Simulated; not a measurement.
## Al2O3 (Corundum): band gap by G0W0 on PBE

Wanted: the fundamental gap of Al2O3 (Corundum) with a many-body correction, and what it costs.

Program: an electronic-structure code. Level of theory: PBE, then G0W0 on it, plane waves, PAW. Results are calculated unless marked as measured.

**The experiments to reproduce.**

- Gap 8.7 eV: optical band gap of host from absorption; optical absorption, quoted from earlier work; bulk crystal (high-purity reference sample) (quoted in “Multi-petahertz electron interference in Cr:Al2O3 solid-state material”, 2018, pmc:5906618).

This is a report of a sequence of runs, with most program output left out.

## Step 1: Set-up

Symmetry: R-3c, No. 167, trigonal system. Conventional cell: a = 4.760 Å, b = 4.760 Å, c = 12.996 Å, α = 90.00°, β = 90.00°, γ = 120.00°. Nearest to Al lie 6 O at 1.85 to 1.97 Å. O has 4 Al at 1.85 to 1.97 Å nearest. Farther neighbours and most contacts between anions are not listed.

The cell and positions come from the Crystallography Open Database and are kept as given unless a step says otherwise. The default PAW set here is soft_2. Its files were made with PBE.

## Step 2: Bands along the symmetry lines

Levels along a band path, at the cheap level, show where the edges lie and whether the meshes to come will hold them.

This step: DFT, PBE, plane waves, PAW.

input.yaml reads:

```yaml
crystal:
  lattice:
    - [2.38025, 1.3742379782, 4.3318666667]
    - [-2.38025, 1.3742379782, 4.3318666667]
    - [0.0, -2.7484759565, 4.3318666667]
  atoms:
    - { symbol: Al, position: [0.35216, 0.35216, 0.35216] }
    - { symbol: Al, position: [0.14784, 0.14784, 0.14784] }
    - { symbol: Al, position: [0.64784, 0.64784, 0.64784] }
    - { symbol: Al, position: [0.85216, 0.85216, 0.85216] }
    - { symbol: O, position: [0.55668, 0.94332, 0.25] }
    - { symbol: O, position: [0.25, 0.55668, 0.94332] }
    - { symbol: O, position: [0.94332, 0.25, 0.55668] }
    - { symbol: O, position: [0.44332, 0.05668, 0.75] }
    - { symbol: O, position: [0.75, 0.44332, 0.05668] }
    - { symbol: O, position: [0.05668, 0.75, 0.44332] }
kpoints:
  mp_grid: { grid: [6, 6, 6] }
  band_path:
    path:
      - [[0.0, 0.0, 0.0], [0.5, 0.5, 0.5], [0.76623952, 0.23376048, 0.5]]
      - [[0.5, -0.23376048, 0.23376048], [0.5, 0.0, 0.0], [0.0, 0.0, 0.0], [0.36688024, -0.36688024, 0.0]]
      - [[0.63311976, 0.0, 0.36688024], [0.5, 0.0, 0.5], [0.0, 0.0, 0.0]]
    npoints: 10
hamiltonian:
  xc: pbe
scf:
  occupations: { method: fermi_dirac, width: 0.02 }
  n_extra_bands: 7
output:
  eigenvalues: true
  forces: true
  stress: true
  write_density: true
  write_potential: true
  elf: true
  volumetric_format: npy
```

The run is started by

```bash
$ dft run input.yaml --threads 3 --pin off --max-ram 92160MiB --backend cuda --events-out ev --progress --plain --runs-dir out --devices 1 --max-vram 13GiB  # rebuilt from the run's record
```

The job ended after 5.6 s (1 × NVIDIA H100 80GB HBM3 (shared by 6 runs) with 3 threads of AMD EPYC 7R13 (Zen 3), shared host; peak memory 0.95 GiB).

Numbers from this step:

| Property | Result |
| --- | --- |
| pressure | 7.343 GPa |
| filled bands | 24 |
| gap | 6.217 eV |
| valence top at | Γ |
| conduction bottom at | Γ |
| least direct gap | 6.217 eV |

The gap is direct, at Γ. The pressure of 7 GPa says that this functional would expand the cell; it is kept.

Electronic bands along the path, in eV, zero at the top of the highest nominally filled band:

```tsv
point	band 21	band 22	band 23	band 24	band 25	band 26	band 27	band 28
Γ	-0.50	-0.04	-0.04	0.00	6.22	9.16	10.76	11.54
halfway	-0.51	-0.51	-0.11	-0.11	7.20	9.21	10.60	11.67
T	-0.38	-0.38	-0.38	-0.38	8.68	8.68	11.11	11.11
halfway	-0.85	-0.85	-0.54	-0.54	9.38	9.38	10.81	10.81
H2	-0.85	-0.85	-0.51	-0.51	9.71	9.71	10.13	10.13
jump to H0	-0.85	-0.85	-0.51	-0.51	9.71	9.71	10.13	10.13
halfway	-0.84	-0.84	-0.32	-0.32	9.38	9.38	9.86	9.86
L	-0.91	-0.91	-0.27	-0.27	9.47	9.47	9.65	9.65
halfway	-0.76	-0.45	-0.15	-0.11	7.47	10.07	10.16	10.80
Γ	-0.50	-0.04	-0.04	0.00	6.22	9.16	10.76	11.54
halfway	-0.85	-0.53	-0.17	-0.09	7.89	9.78	10.34	10.48
S0	-0.89	-0.84	-0.56	-0.29	9.51	9.55	9.76	10.23
jump to S2	-0.89	-0.84	-0.56	-0.29	9.51	9.55	9.76	10.23
halfway	-0.96	-0.84	-0.74	-0.27	9.61	9.80	9.80	10.24
F	-1.03	-0.92	-0.74	-0.26	9.64	9.73	9.94	10.41
halfway	-0.97	-0.60	-0.26	-0.17	7.73	10.13	10.18	10.76
Γ	-0.50	-0.04	-0.04	0.00	6.22	9.16	10.76	11.54
```

ELF in the ac plane of the conventional cell at fractional y = 0.000, with atoms of Al and O within 0.2 Å of it. It is the smooth field of the valence electrons, not physical close to the nuclei.

Values, 24 rows by 14 columns, each cell a mean:
```
0.04 0.11 0.34 0.58 0.69 0.70 0.59 0.32 0.13 0.09 0.06 0.04 0.04 0.04
0.08 0.33 0.72 0.80 0.62 0.59 0.77 0.62 0.19 0.04 0.05 0.08 0.10 0.08
0.03 0.27 0.73 0.82 0.71 0.69 0.79 0.59 0.16 0.04 0.06 0.09 0.07 0.03
0.02 0.04 0.27 0.47 0.56 0.59 0.47 0.21 0.12 0.18 0.22 0.20 0.07 0.02
0.04 0.08 0.10 0.09 0.08 0.09 0.12 0.32 0.59 0.70 0.74 0.73 0.49 0.11
0.12 0.13 0.11 0.07 0.04 0.05 0.23 0.67 0.77 0.56 0.61 0.80 0.64 0.22
0.11 0.13 0.11 0.07 0.04 0.04 0.20 0.60 0.77 0.66 0.69 0.81 0.64 0.21
0.02 0.04 0.09 0.14 0.17 0.19 0.15 0.21 0.42 0.57 0.62 0.59 0.35 0.06
0.02 0.08 0.43 0.64 0.70 0.72 0.63 0.33 0.10 0.09 0.11 0.11 0.04 0.02
0.04 0.34 0.78 0.83 0.63 0.59 0.79 0.64 0.19 0.04 0.06 0.10 0.09 0.05
0.07 0.27 0.64 0.78 0.70 0.68 0.77 0.56 0.17 0.04 0.04 0.07 0.08 0.07
0.02 0.06 0.20 0.40 0.55 0.57 0.43 0.23 0.18 0.18 0.13 0.06 0.03 0.02
0.03 0.04 0.04 0.05 0.08 0.10 0.20 0.48 0.67 0.71 0.64 0.46 0.20 0.05
0.07 0.09 0.09 0.06 0.04 0.08 0.42 0.76 0.69 0.55 0.74 0.79 0.54 0.14
0.02 0.05 0.09 0.08 0.05 0.07 0.38 0.75 0.75 0.66 0.78 0.81 0.52 0.07
0.02 0.02 0.15 0.22 0.20 0.14 0.14 0.35 0.56 0.58 0.52 0.38 0.12 0.01
0.05 0.29 0.66 0.75 0.73 0.66 0.46 0.18 0.09 0.09 0.09 0.09 0.09 0.06
0.14 0.43 0.78 0.72 0.52 0.69 0.77 0.45 0.09 0.04 0.06 0.09 0.13 0.13
0.12 0.42 0.78 0.77 0.63 0.74 0.72 0.38 0.08 0.04 0.06 0.09 0.13 0.12
0.03 0.18 0.51 0.62 0.61 0.50 0.30 0.15 0.17 0.18 0.16 0.12 0.06 0.03
0.02 0.02 0.08 0.12 0.10 0.08 0.19 0.51 0.70 0.71 0.67 0.56 0.22 0.02
0.04 0.07 0.10 0.08 0.04 0.08 0.43 0.78 0.70 0.55 0.76 0.83 0.59 0.11
0.06 0.08 0.07 0.05 0.04 0.07 0.36 0.72 0.73 0.66 0.76 0.74 0.46 0.12
0.02 0.03 0.04 0.09 0.16 0.19 0.18 0.32 0.52 0.58 0.48 0.30 0.11 0.03
```
Columns run along a (4.8 Å), rows up along c (13.0 Å), edges of the conventional cell, whose origin can differ from the input's. Atoms in or near the plane, at fractional coordinates: Al at (0.00, 0.35), Al at (0.00, 0.15), Al at (0.00, 0.65), Al at (0.00, 0.85), O at (0.31, 0.25), O at (0.33, 0.92), O at (0.36, 0.58), O at (0.69, 0.75), O at (0.67, 0.08), O at (0.64, 0.42).

Electrostatic potential energy in the ac plane of the conventional cell at fractional y = 0.000, with atoms of Al and O within 0.2 Å of it. With pseudopotentials it is smooth inside the atoms' cores, unlike the true potential.

Ten even steps from '_' (-34 eV) to '@' (13 eV), each cell a mean:
```
@@@@@@@@####%%@@@@@@@@@@@@@@
##%%%%==____--@@@@@@@@@@%%##
******++....++@@@@@@@@%%****
%%****%%%%%%@@@@@@@@@@##++##
****##@@@@@@@@@@%%######****
%%%%@@@@@@@@@@%%--____==%%%%
####%%@@@@@@@@@@++....++%%##
**++**%%@@@@@@@@@@%%%%##****
%%****######%%@@@@@@@@##++##
****##==____--@@@@@@@@%%****
%%@@@@**....==@@@@@@@@@@@@%%
@@@@@@@@@@%%%%@@@@@@@@@@@@@@
@@@@@@@@@@@@@@%%####%%@@@@@@
##%%@@@@@@@@@@**..__::##%%##
****##%%@@@@@@##::..--##****
%%****%%@@@@@@@@@@%%%%##++##
****####**##@@@@@@@@@@%%****
%%%%**..__..**@@@@@@@@@@%%%%
######--..::##@@@@@@@@@@%%##
**++**%%%%@@@@@@@@@@@@##****
%%****%%@@@@@@@@########++##
****##@@@@@@@@**..__..******
%%@@@@@@@@@@@@##::..--%%@@%%
@@@@@@@@@@@@@@@@%%%%@@@@@@@@
```
Columns run along a (4.8 Å; values clipped at the 3rd and 97th percentile), rows up along c (13.0 Å), edges of the conventional cell, whose origin can differ from the input's. Atoms in or near the plane, at fractional coordinates: Al at (0.00, 0.35), Al at (0.00, 0.15), Al at (0.00, 0.65), Al at (0.00, 0.85), O at (0.31, 0.25), O at (0.33, 0.92), O at (0.36, 0.58), O at (0.69, 0.75), O at (0.67, 0.08), O at (0.64, 0.42).

## Step 3: G0W0 on the 4×4×4 mesh

G0W0 replaces the xc potential by the self-energy, built once from these orbitals. Only a window of levels is corrected, while the sums run over the empty bands that the input names.

This step: G0W0 on PBE, plane waves, PAW.

input.yaml, the sections that differ from step 2:

```yaml
kpoints:
  mp_grid: { grid: [4, 4, 4] }
scf:
  occupations: { method: fixed }
gw:
  n_empty_bands: 466
  ecut_chi: 180.0
  qp_bands: [v3, c3]
  qp_kpoints: band_edges
  screening: { model: contour_deformation }
# crystal, hamiltonian: as in step 2
# output: removed
```

The job ended after 29 s (1 × NVIDIA H100 80GB HBM3 (shared by 6 runs) with 3 threads; peak memory 1.7 GiB).

This step gave:

```
bands summed                                 : 490
RPA ε∞ on this mesh (eigenvalues)            : 3.058, 3.089, 3.089
plane waves in the screening matrix          : 465
q-points in the mesh                         : 64
G0W0 gap on the mesh                         : 8.971 eV
k of the valence top                         : 0, 0, 0
k of the conduction bottom                   : 0, 0, 0
starting gap on the mesh                     : 6.217 eV
Z at the valence top                         : 0.8065
Z at the conduction bottom                   : 0.8496
least direct G0W0 gap on the computed points : 8.971 eV
```

The gap on the mesh goes from 6.22 eV to 8.97 eV, a correction of +2.75 eV. Between the two edge states, bare exchange in place of the xc potential would open the gap by 10.78 eV, and correlation takes back 8.02 eV.

Limits: finite bands, cutoff and mesh. v1 is the top filled band, c1 the lowest empty one. The levels before and after the correction (eV, zero at the valence-band top of each column):

```tsv
	conduction bottom	valence top
Kohn-Sham	6.22	0.00
G0W0	8.97	0.00
```

```tsv
	level	occupation	energy (eV)
Kohn-Sham	Γ v3-v2	2	-0.044
Kohn-Sham	Γ v1	2	0.000
Kohn-Sham	Γ c1	0	6.217
Kohn-Sham	Γ c2	0	9.160
Kohn-Sham	Γ c3	0	10.762
G0W0	Γ v3-v2	2	-0.063
G0W0	Γ v1	2	0.000
G0W0	Γ c1	0	8.971
G0W0	Γ c2	0	11.854
G0W0	Γ c3	0	13.948
```

Mean over the mesh in bins of 0.25 1/Å. Static inverse dielectric function, diagonal against length of q+G:

```tsv
length of q+G (Å⁻¹)	static inverse dielectric function, diagonal
0.36	0.346
0.49	0.356
0.74	0.391
1.01	0.439
1.26	0.484
1.50	0.529
1.76	0.577
2.01	0.622
2.26	0.665
2.50	0.705
2.76	0.744
3.01	0.779
3.25	0.808
3.49	0.832
3.75	0.854
4.01	0.873
4.26	0.888
4.50	0.902
4.75	0.914
5.00	0.926
5.25	0.936
5.50	0.946
5.75	0.954
6.00	0.962
6.25	0.968
6.51	0.974
6.76	0.978
```

The parts of the quasiparticle energy at the two band edges (eV; QP = start + Σx + Σc − Vxc):

```tsv
run	edge	start	Σx	Σc	Vxc	Z	QP
G0W0	valence top	7.75	-26.91	4.05	-21.39	0.81	6.27
G0W0	conduction bottom	13.97	-11.38	-3.97	-16.63	0.85	15.24
```

## Step 4: Summary of results

```json
{
  "PBE gap": "6.22 eV, direct",
  "G0W0 gap on the mesh": "8.97 eV, from k = Γ to k = Γ",
  "GW settings": "4×4×4 mesh, 466 empty bands, screening to 180 eV",
  "known limits": "not at the basis limit"
}
```

In words: G0W0 changes the gap by +2.75 eV, from 6.22 eV to 8.97 eV on the mesh: the valence edge shifts by −1.48 eV and the conduction edge by +1.28 eV on the run's own scale. Z is 0.81 and 0.85 at the edges, as usual for well-defined quasiparticles. The GW step took 29 s, about 5.1 times the 5.6 s of the PBE step. The run is at finite bands, cutoff and mesh; with a second rung (240 bands and 108 eV gave 8.76 eV, 490 bands and 180 eV 8.97 eV), a line in one over the bands estimates the limit at 9.17 eV on this mesh. Against experiment, by G0W0@PBE: the gap of 8.97 eV lies +0.27 eV from the measured 8.7 eV (optical, quoted 2018). An exciton line or allowed optical edge lies below the quasiparticle gap by the binding energy; a forbidden edge can push the onset above it. The step to the limit would move the fundamental gap by +0.20 eV. The calculation has static nuclei and no excitons; a measured gap holds zero-point and thermal motion, which mostly lowers it.

[Paths, hosts, dates, memory and timing lines, banners, echoed tables and standing remarks are left out of the program output.]

[Logs are printed without paths, hosts, clocks, repeated set-up lines and the standing remarks that a program may print on its own settings, such as how far it seeks lower states.]

[Runs of the session that timed out or met a known fault of the program may be left out.]

[Cells called generated may have been cut or substituted from an entry of the Crystallography Open Database or the Materials Project.]

[Hosts, paths, dates, database ids (printed as entryN), source tags and the programs' standing remarks are cut or masked in the printed files.]
